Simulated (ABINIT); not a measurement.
Two runs on SnO2 (Pnnm).

Symmetry: Pnnm, No. 58, orthorhombic system. The conventional cell has a = 4.788 Å, b = 4.867 Å, c = 3.241 Å, α = 90.00°, β = 90.00°, γ = 90.00°. Nearest to Sn lie 6 O at 2.09 to 2.10 Å. O has 3 Sn at 2.09 to 2.10 Å nearest. Farther neighbours and most contacts between anions are not listed.

```cif
data_structure
_symmetry_space_group_name_H-M 'P 1'
_symmetry_Int_Tables_number 1
_cell_length_a 4.7880
_cell_length_b 4.8666
_cell_length_c 3.2409
_cell_angle_alpha 90.000
_cell_angle_beta 90.000
_cell_angle_gamma 90.000
_cell_volume 75.52
loop_
_atom_site_label
_atom_site_type_symbol
_atom_site_fract_x
_atom_site_fract_y
_atom_site_fract_z
_atom_site_occupancy
Sn1 Sn 0.50000 0.50000 0.50000 1
Sn2 Sn 0.00000 0.00000 0.00000 1
O3 O 0.29185 0.32104 0.00000 1
O4 O 0.79185 0.17896 0.50000 1
O5 O 0.20814 0.82104 0.50000 1
O6 O 0.70815 0.67896 0.00000 1
```

The cell and positions are those that the Materials Project relaxed with its own functionals (PBE, PBE+U or r2SCAN), kept fixed. This is not the form that SnO2 usually takes at ambient conditions.

The first (ABINIT, G0W0 on LDA, norm-conserving files, 2×2×4 mesh, 72 bands, screening to 50.3 eV, Godby-Needs plasmon pole) moved the gap on the mesh from 0.68 eV to 2.14 eV.

**Question.** What gap does the second give (ABINIT, G0W0 on LDA, norm-conserving files, 2×2×4 mesh, 176 bands, screening to 120.8 eV, Godby-Needs plasmon pole)?

2.00 eV, that is −0.13 eV from the first. More bands and a higher cutoff deepen the correlation part, unequally for the two edges.

The 2×2×4 mesh is coarse for this cell, which bears on the long-range parts of exchange and screening.

The many-body steps are scalar-relativistic: spin-orbit coupling is not in them.

Measured cost of this study's runs, whether or not they are used above (ABINIT, LDA, SnO2, 6 atoms, cutoff 42 Ha), all on 8 MPI ranks of Arm Neoverse V2, shared host:

| run | k-mesh | bands | screening cutoff | frequencies | wall time |
| --- | --- | --- | --- | --- | --- |
| SCF | 4×4×6 | – | – | – | 51 s |
| states at fixed density | 2×2×4 | 374 | – | – | 4.1 min |
| screening | 2×2×4 | 72 | 1.9 Ha | plasmon pole | 18 s |
| G0W0 self-energy | 2×2×4 | 72 | 1.9 Ha | plasmon pole | 5.6 s |
| screening | 2×2×4 | 176 | 4.4 Ha | plasmon pole | 71 s |
| G0W0 self-energy | 2×2×4 | 176 | 4.4 Ha | plasmon pole | 21 s |

Each time is that of one step. Some steps read the files of earlier runs, which need not all be listed here.

[Paths, hosts, dates, memory and timing lines, banners, echoed tables and standing remarks are left out of the program output.]

[Logs are printed without paths, hosts, clocks, repeated set-up lines and the standing remarks that a program may print on its own settings, such as how far it seeks lower states.]

[Runs of the session that timed out or met a known fault of the program may be left out.]

[Hosts, paths, dates, database ids (printed as entryN), source tags and the programs' standing remarks are cut or masked in the printed files.]

[G0W0 gaps are taken among the corrected bands and points alone; a level outside them can change the order at an edge.]

[Where the unnamed code stands beside ABINIT at settings called matched, ABINIT's density can come from a denser mesh and the files from another edition; pairs whose starting gaps differed by over 0.03 eV were left out, so agreement reads better than it is.]
